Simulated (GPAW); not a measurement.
# Calculated records

## Br K ELNES/XANES of Br on a Cl site in Li4NCl from DFT

The cell holds 18 atoms: 1 Br, 2 Cl, 3 N and 12 Li. Its edges and angles: a = 6.272 Å, b = 6.272 Å, c = 6.852 Å, α = 107.8°, β = 98.8°, γ = 60.0°. It derives from Li4NCl. Br on a Cl site, neutral, in a 18-site supercell of Li4NCl, atoms relaxed.

```
method                        : X-ray absorption from dipole matrix elements to empty bands, plane-wave PAW PBE (and 2 further levels or steps)
program                       : GPAW 26.7.0
settings of one run           : absorber element Br, edge K, core hole XCH, cutoff 450 eV, 3×3×2 k-mesh, smearing width 0.04 eV, charge keyword -1 e, hole distance 6.272 Å, k mesh spectrum 3×3×3, empty bands 105, core width tabulated 2.52 eV
cost                          : 7 runs, 6.1 min in all on 4 MPI ranks of Intel Xeon Platinum 8259CL at 2.50GHz (Skylake/Cascade Lake), shared host (the runs of this entry)
notes                         : The script folds with a Gaussian, whereas the core hole’s own line is a Lorentzian, so the onset is too steep and the first peak too high. The holes are only 6.3 Å apart, so the shape is probably not converged with cell size; no larger cell was run here. The mesh is coarse (0.40 Å⁻¹ between points), so small maxima may be mesh ripples.
absorber and edge             : Br K, atom 1 of the ground-state input (counted from 1)
surroundings                  : 5 Li at 2.57 Å, 1 Li at 2.58 Å, 1 Li at 2.93 Å and 1 Li at 2.95 Å (distorted cubic; the defect atom itself)
highest intensity below 24 eV : 5.4 eV above the zero, height 1.97
```

The Br K edge of atom 1, with 5 Li at 2.57 Å, 1 Li at 2.58 Å, 1 Li at 2.93 Å and 1 Li at 2.95 Å (distorted cubic; the defect atom itself), has its highest intensity of the first 24 eV at 5.4 eV above the zero, 2.0 times the mean level of the first 20 eV (Gaussian full width 2.52 eV up to 4 eV, rising linearly to 3.5 eV at 25 eV). The Li K spectra of the 2 sites differ in shape by up to 43 % r.m.s. after the best shift, and their zeros spread over 1.50 eV.

[Logs are printed without paths, hosts, clocks, repeated set-up lines and the standing remarks that a program may print on its own settings, such as how far it seeks lower states.]

[Hosts, paths, dates, database ids (printed as entryN), source tags and the programs' standing remarks are cut or masked in the printed files.]

[Lists of maxima count a maximum above −3 eV only where it reaches 4 % of the highest in the window and stands out from its surroundings by 2 % of it (1.5 % where it reaches 55 %); shoulders and weaker maxima are passed over, and of the rest the first, up to two pre-edge ones and the few strongest are named.]
